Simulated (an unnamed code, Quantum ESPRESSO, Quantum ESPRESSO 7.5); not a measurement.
**V(110), 5 layers against a metal electrode**

Wanted: the capacitance of V(110), 5 layers by the effective screening medium.

Program: Quantum ESPRESSO 7.5. Level of theory: plane-wave DFT, LDA, GBRV ultrasoft pseudopotentials (geometry by the unnamed code with PAW datasets; geometry under PBE). Results are calculated unless marked as measured.

The experiments to compare with:

For V (polycrystalline sample, no single face), “Anisotropic work function of elemental crystals” (2019, arxiv:1902.07811) quotes earlier work: work function, loosely compared (polycrystalline sample, no single face) 4.3 eV.

## (1) Starting point

The cell holds 5 atoms: 5 V. Its edges and angles: a = 2.615 Å, b = 2.615 Å, c = 23.542 Å, α = 90.0°, β = 90.0°, γ = 70.5°. It derives from V. Vacuum lies along c.

This run has no spin polarisation, although V can carry a moment. A spin-polarised state was not tried and may lie lower.

## (2) Geometry from the unnamed code

A relaxation in the unnamed code fixes the structure of this slab for the runs on it.

Contents of input.yaml:

```yaml
crystal:
  lattice:
    - [2.1354624792, -1.51, 0.0]
    - [2.1354624792, 1.51, 0.0]
    - [0.0, 0.0, 23.5418499167]
  atoms:
    - { symbol: V, position: [0.0, 0.0, 0.3185815909] }
    - { symbol: V, position: [0.5, 0.5, 0.4092907955] }
    - { symbol: V, position: [0.0, 0.0, 0.5] }
    - { symbol: V, position: [0.5, 0.5, 0.5907092045] }
    - { symbol: V, position: [0.0, 0.0, 0.6814184091] }
kpoints:
  mp_grid: { grid: [12, 12, 1] }
hamiltonian:
  xc: pbe
scf:
  occupations: { method: fermi_dirac, width: 0.1 }
  convergence: { dr2_threshold: 1.0e-08 }
efield:
  axis: 3
  dipole_correction: true
  ramp_position: 0.97
  ramp_width: 0.04
relax:
  f_tol: 0.01
  constraints: [{ sites: [0, 1, 2] }]
output:
  write_potential: true
  write_density: true
  volumetric_format: npy
```

Command:

```sh
dft run input.yaml --threads 4 --pin off --max-ram 8192MiB --backend cpu --events-out ev --progress --plain --runs-dir out
```

Numbers of over 12 decimals in the logs are rounded to 6 here.

Output:

```text
Engine: dft, aarch64-unknown-linux-gnu
Pseudopotentials: kind: paw
Pseudopotential: V, paw, valence charge 13, recommended cutoff 420 eV (normal), V.paw
Functional definition: PBE
  parameter kappa = 0.804
  parameter beta = 0.066725
  exchange = pbe_x(kappa = kappa, mu = beta*pi^2/3)
  correlation = pbe_c(beta = beta)
Crystal: 5 atoms, lattice volume = 151.824 Å³
Basis set: ecut = 420 eV, 2937 PW (Γ), exchange–correlation on 36×36×320 points (8 copies of the dense FFT grid, shifted against one another)
Bands: 39, of which v1, the nominal top of the filled ones, is band 33 counted from 1 (32 counted from 0)
Symmetry: 4 space group operations
k-points: 43 of 144
Non-local potential: V, projectors of the file, l = 0: 3, l = 1: 2, l = 2: 3, l = 3: 1
PAW form: soft (Blöchl's): semilocal exchange-correlation on the pseudo side does not see the compensation charge
PAW one-centre angular grid: V, 590 points (default); XC on 64 Gauss nodes
Initial density: superposition of atomic densities (neutral atoms: chi_scale 0, normalization atom), corrected by the library's trained network
Initial wavefunctions: pseudopotential atomic-orbital guess
Functional: x = pbe(κ = 0.804, μ = 0.219515), c = pbe(β = 0.066725)
SCF iter   1: F=—  HF=-14560.185636 eV  |F-HF|=—  |Δ(HF+E_count)|=         —  Δρ=1.38e-2  dr2=1.78e0  ethr=1.77e-3  p=-0.001 e·Å  D=-1.52e-3 V/Å  ΔV_dip=0.04 eV  dr2_dipole=1.44e-2  V_vac-E_F(+/−)=4.92/4.89 eV  ⟨swp⟩=8.0  Hψ=7299  notcnv=0
efield: sawtooth ramp at fractional position 0.9700 (set: `efield.ramp_position`, or a place that a band, a saddle search or an elastic batch's reference lends), width 0.0400; the density the first Hamiltonian is built on has a dipole p = -0.001 e·Å; the dipole correction subtracts the counter field D = -1.52e-3 V/Å, which shifts the + side's vacuum level by +0.04 eV against the − side's; the planar-averaged density in the ramp window peaks in size at 5.4e-5 e/Å³
preconditioner: auto → LDOS  [metal: Δε(μ)=0.012 eV  Ē_g=2.672 eV  σ=0.100 eV  W_gap=0.03  n_scr=16 (ndim 8)  ℏωp=15.1 eV  f_vac=0.483  D(μ)=8.91/eV (n_scr^D=106)  β→1.0]
SCF iter   2: F=—  HF=-14560.146322 eV  |F-HF|=—  |Δ(HF+E_count)|=   3.93e-2  Δρ=4.58e-3  dr2=1.07e-1  ethr=1.77e-3  p=-0.000 e·Å  D=-6.37e-5 V/Å  ΔV_dip=0.00 eV  dr2_dipole=5.04e-5  V_vac-E_F(+/−)=4.72/4.72 eV  ⟨swp⟩=2.3  Hψ=2201  notcnv=0
SCF iter   3: F=—  HF=-14560.141034 eV  |F-HF|=—  |Δ(HF+E_count)|=   5.29e-3  Δρ=1.53e-3  dr2=6.18e-3  ethr=1.65e-4  p=-0.000 e·Å  D=-5.38e-5 V/Å  ΔV_dip=0.00 eV  dr2_dipole=9.36e-6  V_vac-E_F(+/−)=4.78/4.78 eV  ⟨swp⟩=2.1  Hψ=2394  notcnv=0
SCF iter   4: F=—  HF=-14560.140151 eV  |F-HF|=—  |Δ(HF+E_count)|=   8.82e-4  Δρ=4.59e-4  dr2=4.14e-4  ethr=9.51e-6  p=-0.000 e·Å  D=-4.36e-5 V/Å  ΔV_dip=0.00 eV  dr2_dipole=7.51e-7  V_vac-E_F(+/−)=4.76/4.76 eV  ⟨swp⟩=2.7  Hψ=2840  notcnv=0
SCF iter   5: F=—  HF=-14560.140191 eV  |F-HF|=—  |Δ(HF+E_count)|=   4.01e-5  Δρ=1.28e-4  dr2=5.44e-5  ethr=6.37e-7  p=-0.000 e·Å  D=-1.91e-5 V/Å  ΔV_dip=0.00 eV  dr2_dipole=1.68e-7  V_vac-E_F(+/−)=4.76/4.76 eV  ⟨swp⟩=2.6  Hψ=2409  notcnv=0
SCF iter   6: F=—  HF=-14560.140157 eV  |F-HF|=—  |Δ(HF+E_count)|=   3.46e-5  Δρ=4.19e-5  dr2=3.99e-6  ethr=8.36e-8  p=-0.000 e·Å  D=-9.09e-6 V/Å  ΔV_dip=0.00 eV  dr2_dipole=9.97e-9  V_vac-E_F(+/−)=4.77/4.77 eV  ⟨swp⟩=2.0  Hψ=2194  notcnv=0
SCF iter   7: F=—  HF=-14560.140152 eV  |F-HF|=—  |Δ(HF+E_count)|=   4.94e-6  Δρ=1.94e-5  dr2=1.32e-6  ethr=6.14e-9  p=-0.000 e·Å  D=-2.82e-6 V/Å  ΔV_dip=0.00 eV  dr2_dipole=2.85e-11  V_vac-E_F(+/−)=4.77/4.77 eV  ⟨swp⟩=2.8  Hψ=3036  notcnv=0
SCF iter   8: F=—  HF=-14560.140152 eV  |F-HF|=—  |Δ(HF+E_count)|=   1.08e-7  Δρ=1.03e-5  dr2=3.14e-7  ethr=2.03e-9  p=0.000 e·Å  D=1.48e-6 V/Å  ΔV_dip=-0.00 eV  dr2_dipole=4.73e-10  V_vac-E_F(+/−)=4.77/4.77 eV  ⟨swp⟩=2.0  Hψ=2207  notcnv=0
SCF iter   9: F=—  HF=-14560.140152 eV  |F-HF|=—  |Δ(HF+E_count)|=   1.68e-8  Δρ=2.00e-6  dr2=1.86e-8  ethr=4.82e-10  p=0.000 e·Å  D=2.99e-6 V/Å  ΔV_dip=-0.00 eV  dr2_dipole=2.71e-10  V_vac-E_F(+/−)=4.77/4.77 eV  ⟨swp⟩=2.1  Hψ=1994  notcnv=0
SCF iter  10: F=-14560.140152 eV  HF=-14560.140152 eV  |F-HF|=5.69e-9  |Δ(HF+E_count)|=   2.14e-8  Δρ=1.79e-6  dr2=7.74e-9  ethr=1.54e-11  p=0.000 e·Å  D=3.26e-6 V/Å  ΔV_dip=-0.00 eV  dr2_dipole=9.17e-13  V_vac-E_F(+/−)=4.77/4.77 eV  ⟨swp⟩=10.1  Hψ=11215  notcnv=0
SCF 1 converged in 10 iterations: F = -14560.140152 eV  dr2 = 7.74e-9
  greatest PAW one-centre occupation: 1.000 electrons in one spin orbital (limit 2), on the V atom at site 3 (counted from 0), in its partial waves of l = 0
relax step   1: F+E_penalty+E_count = -14560.14015175 eV  Δ(F+E_penalty+E_count) = +0.000e0 eV  max|allowed force component| = 5.512e-1 eV/Å  Δτ_max = 0.0000 Å  (10 SCF iters, accepted)
Initial density: handed on by an earlier stage of this run
Initial wavefunctions: those handed on with the density
SCF iter   1: F=—  HF=-14560.284747 eV  |F-HF|=—  |Δ(HF+E_count)|=         —  Δρ=1.89e-2  dr2=3.84e0  ethr=3.10e-3  p=0.000 e·Å  D=3.17e-6 V/Å  ΔV_dip=-0.00 eV  dr2_dipole=2.91e-1  V_vac-E_F(+/−)=4.79/4.79 eV  ⟨swp⟩=4.0  Hψ=4121  notcnv=0
efield: sawtooth ramp at fractional position 0.9700 (set: `efield.ramp_position`, or a place that a band, a saddle search or an elastic batch's reference lends), width 0.0400; the density the first Hamiltonian is built on has a dipole p = 0.000 e·Å; the dipole correction subtracts the counter field D = 3.17e-6 V/Å, which shifts the + side's vacuum level by -0.00 eV against the − side's; the planar-averaged density in the ramp window peaks in size at 7.2e-6 e/Å³
preconditioner: auto → LDOS  [metal: Δε(μ)=0.018 eV  Ē_g=2.731 eV  σ=0.100 eV  W_gap=0.04  n_scr=16 (ndim 8)  ℏωp=15.1 eV  f_vac=0.489  D(μ)=8.62/eV (n_scr^D=102)  β→1.0]
SCF iter   2: F=—  HF=-14560.209126 eV  |F-HF|=—  |Δ(HF+E_count)|=   7.56e-2  Δρ=6.42e-3  dr2=2.79e-1  ethr=3.10e-3  p=0.012 e·Å  D=1.41e-2 V/Å  ΔV_dip=-0.33 eV  dr2_dipole=3.31e-4  V_vac-E_F(+/−)=4.43/4.76 eV  ⟨swp⟩=2.1  Hψ=2270  notcnv=0
SCF iter   3: F=—  HF=-14560.191038 eV  |F-HF|=—  |Δ(HF+E_count)|=   1.81e-2  Δρ=2.27e-3  dr2=3.96e-2  ethr=4.30e-4  p=0.003 e·Å  D=3.95e-3 V/Å  ΔV_dip=-0.09 eV  dr2_dipole=1.46e-3  V_vac-E_F(+/−)=4.68/4.78 eV  ⟨swp⟩=2.5  Hψ=2548  notcnv=0
SCF iter   4: F=—  HF=-14560.186838 eV  |F-HF|=—  |Δ(HF+E_count)|=   4.20e-3  Δρ=6.07e-4  dr2=1.72e-3  ethr=6.09e-5  p=0.004 e·Å  D=4.49e-3 V/Å  ΔV_dip=-0.11 eV  dr2_dipole=6.57e-4  V_vac-E_F(+/−)=4.66/4.77 eV  ⟨swp⟩=2.6  Hψ=3000  notcnv=0
[...]
SCF iter   5: F=—  HF=-14560.192708 eV  |F-HF|=—  |Δ(HF+E_count)|=   8.97e-7  Δρ=9.52e-5  dr2=2.27e-5  ethr=6.20e-7  p=0.003 e·Å  D=3.93e-3 V/Å  ΔV_dip=-0.09 eV  dr2_dipole=7.66e-6  V_vac-E_F(+/−)=4.68/4.77 eV  ⟨swp⟩=2.1  Hψ=2287  notcnv=0
SCF iter   6: F=—  HF=-14560.192664 eV  |F-HF|=—  |Δ(HF+E_count)|=   4.44e-5  Δρ=3.66e-5  dr2=3.01e-6  ethr=3.49e-8  p=0.003 e·Å  D=3.74e-3 V/Å  ΔV_dip=-0.09 eV  dr2_dipole=5.02e-7  V_vac-E_F(+/−)=4.68/4.77 eV  ⟨swp⟩=2.7  Hψ=2686  notcnv=0
SCF iter   7: F=—  HF=-14560.192664 eV  |F-HF|=—  |Δ(HF+E_count)|=   2.50e-7  Δρ=1.76e-5  dr2=1.26e-6  ethr=4.64e-9  p=0.003 e·Å  D=3.69e-3 V/Å  ΔV_dip=-0.09 eV  dr2_dipole=1.50e-7  V_vac-E_F(+/−)=4.68/4.77 eV  ⟨swp⟩=2.3  Hψ=2333  notcnv=0
SCF iter   8: F=—  HF=-14560.192664 eV  |F-HF|=—  |Δ(HF+E_count)|=   2.60e-7  Δρ=1.03e-5  dr2=4.88e-7  ethr=1.94e-9  p=0.003 e·Å  D=3.64e-3 V/Å  ΔV_dip=-0.09 eV  dr2_dipole=3.23e-8  V_vac-E_F(+/−)=4.68/4.77 eV  ⟨swp⟩=2.0  Hψ=2068  notcnv=0
SCF iter   9: F=—  HF=-14560.192664 eV  |F-HF|=—  |Δ(HF+E_count)|=   1.04e-8  Δρ=3.06e-6  dr2=6.68e-8  ethr=7.51e-10  p=0.003 e·Å  D=3.60e-3 V/Å  ΔV_dip=-0.08 eV  dr2_dipole=1.16e-9  V_vac-E_F(+/−)=4.68/4.77 eV  ⟨swp⟩=1.7  Hψ=1863  notcnv=0
SCF iter  10: F=-14560.192664 eV  HF=-14560.192664 eV  |F-HF|=5.68e-10  |Δ(HF+E_count)|=   4.45e-9  Δρ=6.65e-7  dr2=1.51e-9  ethr=1.54e-11  p=0.003 e·Å  D=3.59e-3 V/Å  ΔV_dip=-0.08 eV  dr2_dipole=4.59e-11  V_vac-E_F(+/−)=4.68/4.77 eV  ⟨swp⟩=10.2  Hψ=11280  notcnv=0
SCF 3 converged in 10 iterations: F = -14560.192664 eV  dr2 = 1.51e-9
relax step   3: F+E_penalty+E_count = -14560.19266404 eV  Δ(F+E_penalty+E_count) = -5.871e-3 eV  max|allowed force component| = 2.554e-2 eV/Å  Δτ_max = 0.0572 Å  (10 SCF iters, accepted)
SCF iter   1: F=—  HF=-14560.193679 eV  |F-HF|=—  |Δ(HF+E_count)|=         —  Δρ=2.01e-3  dr2=4.34e-2  ethr=3.36e-4  p=0.003 e·Å  D=3.59e-3 V/Å  ΔV_dip=-0.08 eV  dr2_dipole=2.90e-3  V_vac-E_F(+/−)=4.68/4.77 eV  ⟨swp⟩=1.9  Hψ=2531  notcnv=0
efield: sawtooth ramp at fractional position 0.9700 (set: `efield.ramp_position`, or a place that a band, a saddle search or an elastic batch's reference lends), width 0.0400; the density the first Hamiltonian is built on has a dipole p = 0.003 e·Å; the dipole correction subtracts the counter field D = 3.59e-3 V/Å, which shifts the + side's vacuum level by -0.08 eV against the − side's; the planar-averaged density in the ramp window peaks in size at 5.5e-6 e/Å³
preconditioner: auto → LDOS  [metal: Δε(μ)=0.017 eV  Ē_g=2.714 eV  σ=0.100 eV  W_gap=0.04  n_scr=16 (ndim 8)  ℏωp=15.1 eV  f_vac=0.487  D(μ)=8.98/eV (n_scr^D=106)  β→1.0]
SCF iter   2: F=—  HF=-14560.192844 eV  |F-HF|=—  |Δ(HF+E_count)|=   8.36e-4  Δρ=4.76e-4  dr2=1.17e-3  ethr=6.68e-5  p=0.002 e·Å  D=2.73e-3 V/Å  ΔV_dip=-0.06 eV  dr2_dipole=6.08e-8  V_vac-E_F(+/−)=4.70/4.77 eV  ⟨swp⟩=1.1  Hψ=2024  notcnv=0
SCF iter   3: F=—  HF=-14560.192816 eV  |F-HF|=—  |Δ(HF+E_count)|=   2.74e-5  Δρ=2.58e-4  dr2=4.59e-4  ethr=1.79e-6  p=0.003 e·Å  D=3.51e-3 V/Å  ΔV_dip=-0.08 eV  dr2_dipole=3.17e-7  V_vac-E_F(+/−)=4.68/4.77 eV  ⟨swp⟩=2.9  Hψ=3124  notcnv=0
SCF iter   4: F=—  HF=-14560.192766 eV  |F-HF|=—  |Δ(HF+E_count)|=   4.97e-5  Δρ=7.84e-5  dr2=2.91e-5  ethr=7.05e-7  p=0.003 e·Å  D=3.38e-3 V/Å  ΔV_dip=-0.08 eV  dr2_dipole=9.74e-8  V_vac-E_F(+/−)=4.69/4.77 eV  ⟨swp⟩=2.0  Hψ=2171  notcnv=0
SCF iter   5: F=—  HF=-14560.192704 eV  |F-HF|=—  |Δ(HF+E_count)|=   6.28e-5  Δρ=1.96e-5  dr2=1.19e-6  ethr=4.48e-8  p=0.003 e·Å  D=3.37e-3 V/Å  ΔV_dip=-0.08 eV  dr2_dipole=8.12e-9  V_vac-E_F(+/−)=4.69/4.77 eV  ⟨swp⟩=2.1  Hψ=2382  notcnv=0
SCF iter   6: F=—  HF=-14560.192720 eV  |F-HF|=—  |Δ(HF+E_count)|=   1.66e-5  Δρ=6.11e-6  dr2=7.06e-8  ethr=1.84e-9  p=0.003 e·Å  D=3.42e-3 V/Å  ΔV_dip=-0.08 eV  dr2_dipole=3.62e-9  V_vac-E_F(+/−)=4.69/4.77 eV  ⟨swp⟩=2.1  Hψ=2350  notcnv=0
SCF iter   7: F=—  HF=-14560.192720 eV  |F-HF|=—  |Δ(HF+E_count)|=   3.46e-8  Δρ=4.48e-6  dr2=8.35e-8  ethr=1.54e-11  p=0.003 e·Å  D=3.45e-3 V/Å  ΔV_dip=-0.08 eV  dr2_dipole=1.70e-8  V_vac-E_F(+/−)=4.69/4.77 eV  ⟨swp⟩=10.8  Hψ=12244  notcnv=0
SCF iter   8: F=-14560.192720 eV  HF=-14560.192720 eV  |F-HF|=4.65e-9  |Δ(HF+E_count)|=   1.36e-8  Δρ=1.09e-6  dr2=7.29e-9  ethr=1.54e-11  p=0.003 e·Å  D=3.46e-3 V/Å  ΔV_dip=-0.08 eV  dr2_dipole=5.48e-10  V_vac-E_F(+/−)=4.69/4.77 eV  ⟨swp⟩=8.2  Hψ=10923  notcnv=0
SCF 4 converged in 8 iterations: F = -14560.192720 eV  dr2 = 7.29e-9
relax step   4: F+E_penalty+E_count = -14560.19272017 eV  Δ(F+E_penalty+E_count) = -5.613e-5 eV  max|allowed force component| = 7.284e-3 eV/Å  Δτ_max = 0.0116 Å  (8 SCF iters, accepted)
NSCF: frozen V_eff on 43 k-points
the band table was solved once a step of the walk had ended and its energy, with any forces and stress, was formed, with the checks that follow a solve (8424 applications of the Hamiltonian). They found nothing against the state; the energy, forces and stress were not computed again (output.eigenvalues in the input reference)
WARN: The output density's exchange-correlation potential varies sharply where the density is thin. Do not read a vacuum level from v_tot or v_xc, or from such a field of the output density. On a cell that repeats whose density bears no net charge and no dipole along the vacuum's axis use v_es (v_loc + v_h of the components); under efield.dipole_correction with no amplitude use v_es + v_field, which holds any externa [...]
SCF converged after 8 iterations
Free energy (F): -14560.192720 eV
Harris-Foulkes:  -14560.192720 eV  (|F-HF|=4.65e-9)
Internal energy: -14559.901048 eV  (E = F + TS)
E sigma→0 (E₀):  -14560.046884 eV
Entropy (-TS):   -0.291672 eV (-58.334 meV/atom)
Fermi energy:    4.909740 eV
Dipole field:    D = 0.003423 V/Å  (p = 0.002872 e·Å, saw-weighted, corrected)
Work function:   Φ+ = 4.6867 eV   Φ− = 4.7673 eV
Levels:          The Fermi level and band energies are counted from a zero that moves with the ramp; work functions are not
--- Per-component energies (eV) ---
  E_band       = -1481.650961
  E_kinetic    = 1676.614467
  E_local      = -77755.773181  (includes V_loc(G=0)·N_el)
  E_nonlocal   = -224.806346
  E_hartree    = 38317.560618
  E_xc         = -648.925561
  E_vxc        = -822.352401  (∫ρ·V_xc dr)
  E_paw        = -5564.621588  (= ΣΔE_a)
  E_vpaw       = -990.400759  (= ΣTr[D̂ρ^β])
  E_aug_tail   = 0.001319  (compensation charges beyond the density's cutoff)
  E_efield     = 0.000005  (sawtooth field / dipole correction)
  E_vefield    = -0.042402  (∫n·V_field dr)
  E_ewald      = 29640.049220
  E_smearing   = -0.291672  (= −TS)
  E_closure    = -0.000000  (closes the sum)
  Σ components = -14560.192720   (vs F -14560.192720, Δ=0.00e0)
--- Forces (eV/Å), atoms counted from 1 ---
  atom   1  V      0.00000000     0.00000000     0.55102686
  atom   2  V      0.00000000    -0.00000000    -0.32256644
  atom   3  V      0.00000000    -0.00000000    -0.21571899
  atom   4  V      0.00000000    -0.00000000    -0.00728402
  atom   5  V      0.00000000    -0.00000000    -0.00544165
  max |Σ_I F_I| component: 1.57e-5 eV/Å
--- Band table (eV; the first three rows and the last of 43) ---
  k-point 0: bands = [... 29 lower, 4.5941, 4.8624, 5.1165, 5.2241, 5.2292, 5.3098, 5.5447, 5.8730, ... 2 higher]
  k-point 1: bands = [... 29 lower, 4.5648, 4.8612, 4.9811, 5.1200, 5.2583, 5.3517, 5.4196, 5.9044, ... 2 higher]
  k-point 2: bands = [... 29 lower, 4.4320, 4.6755, 4.7971, 4.8920, 4.9378, 5.2120, 5.6658, 5.7088, ... 2 higher]
  k-point 42: bands = [... 29 lower, 4.5134, 4.7002, 5.6466, 6.2978, 6.4175, 6.5900, 7.0190, 7.1552, ... 2 higher]
--- Relaxed structure (4 steps of the walk, 4 accepted, 0 SCFs on fresh bases) ---
  F+E_penalty+E_count = -14560.19272017 eV   max|allowed force component| = 7.284e-3 eV/Å
  atoms:
    - { symbol: V, position: [0.0, 0.0, 0.3185815909] }
    - { symbol: V, position: [0.5, 0.5, 0.409291] }
    - { symbol: V, position: [0.0, 0.0, 0.5] }
    - { symbol: V, position: [0.5, 0.5, 0.589312] }
    - { symbol: V, position: [3.511588722644125e-18, -3.511588722644125e-18, 0.673303] }
```

Elapsed: 26 s, on 4 threads of Arm Neoverse V2, shared host; peak memory 0.52 GiB.

The steps of the relaxation:

| step | energy less that of the first step (eV) | largest force component (eV/Å) |
| --- | --- | --- |
| 1 | 0.0000 | 0.5512 |
| 2 | -0.0466 | 0.2158 |
| 3 | -0.0525 | 0.0255 |
| 4 | -0.0526 | 0.0073 |

The atoms that moved most (Å):

| atom | dx | dy | dz | length |
| --- | --- | --- | --- | --- |
| V5 | 0.000 | 0.000 | -0.191 | 0.191 |
| V4 | 0.000 | 0.000 | -0.033 | 0.033 |

Final coordinates:

```xyz
5
Lattice="2.1355 -1.5100 0.0000 2.1355 1.5100 0.0000 0.0000 0.0000 23.5418" Properties=species:S:1:pos:R:3
V     0.0000    0.0000    7.5000
V     2.1355    0.0000    9.6355
V     0.0000    0.0000   11.7709
V     2.1355    0.0000   13.8735
V     0.0000    0.0000   15.8508
```

The relaxation lowers the energy by 11 meV an atom. Held were the atoms numbered 1, 2 and 3; the forces quoted are those on the free ones.

This step gave:

| Property | Result |
| --- | --- |
| free energy | -14560.1927 eV |
| energy at zero smearing | -14560.0469 eV |
| smearing term TS | 0.2917 eV |
| Fermi energy | 4.910 eV |
| symmetry operations | 4 |
| work function of the upper face | 4.687 eV |
| work function of the lower face | 4.767 eV |
| dipole along the normal | 0.002872 e·Å |

(Continued in part 2 of 7.)

[Logs are printed without paths, hosts, clocks, repeated set-up lines and the standing remarks that a program may print on its own settings, such as how far it seeks lower states.]

[Hosts, paths, dates, database ids (printed as entryN), source tags and the programs' standing remarks are cut or masked in the printed files.]

[Maps of the electrostatic potential energy from the unnamed code leave out the sawtooth potential of an applied field or a dipole correction, so their vacuum need not be flat; planar profiles and work functions include it.]
